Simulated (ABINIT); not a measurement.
An input for ABINIT 10.8.3 (LiTaO3 (R3c)):

```
acell 3*1.0 Angstrom
rprim 
  2.576999999999 1.487831643701 4.594333333300
  -2.576999999999 1.487831643701 4.594333333300
  -0.000000000000 -2.975663287402 4.594333333300
ntypat 3
znucl 3 73 8
natom 10
typat 1 1 2 2 3 3 3 3 3 3
xred 
  0.280800000000 0.280800000000 0.280800000000
  0.780800000000 0.780800000000 0.780800000000
  0.000900000000 0.000900000000 0.000900000000
  0.500900000000 0.500900000000 0.500900000000
  0.119270000000 0.363700000000 0.726430000000
  0.726430000000 0.119270000000 0.363700000000
  0.363700000000 0.726430000000 0.119270000000
  0.226430000000 0.863700000000 0.619270000000
  0.863700000000 0.619270000000 0.226430000000
  0.619270000000 0.226430000000 0.863700000000
pp_dirpath "pseudos"
pseudos "Li.upf, Ta.upf, O.upf"
ecut 36
ngkpt 2 2 2
nshiftk 1
shiftk 0 0 0
kptopt 1
chksymbreak 0
istwfk *1
occopt 1
irdwfk 1
optdriver 4
nband 180
gwcalctyp 0
ecutsigx 36
symsigma 1
nkptgw 4
kptgw 
  0.0000000000 0.0000000000 0.0000000000
  0.5000000000 0.0000000000 0.0000000000
  0.5000000000 0.5000000000 0.0000000000
  0.5000000000 0.5000000000 0.5000000000
bdgw 
  33 36
  33 36
  33 36
  31 36
ecuteps 7.4
irdscr 1
ppmodel 1
indata_prefix "in"
outdata_prefix "out"
tmpdata_prefix "tmp"
```

```sh
OMP_NUM_THREADS=1 mpirun -n 8 abinit run.abi > log
```

**Question.** Estimate wall time and host memory on 8 MPI ranks of Arm Neoverse V2, shared host.

It took 40 s; on shared hardware allow 20 s to 81 s. Peak host memory was 3.3 GiB.

[Paths, hosts, dates, memory and timing lines, banners, echoed tables and standing remarks are left out of the program output.]

[Logs are printed without paths, hosts, clocks, repeated set-up lines and the standing remarks that a program may print on its own settings, such as how far it seeks lower states.]

[Runs of the session that timed out or met a known fault of the program may be left out.]

[Hosts, paths, dates, database ids (printed as entryN), source tags and the programs' standing remarks are cut or masked in the printed files.]

[G0W0 gaps are taken among the corrected bands and points alone; a level outside them can change the order at an edge.]

[Where the unnamed code stands beside ABINIT at settings called matched, ABINIT's density can come from a denser mesh and the files from another edition; pairs whose starting gaps differed by over 0.03 eV were left out, so agreement reads better than it is.]
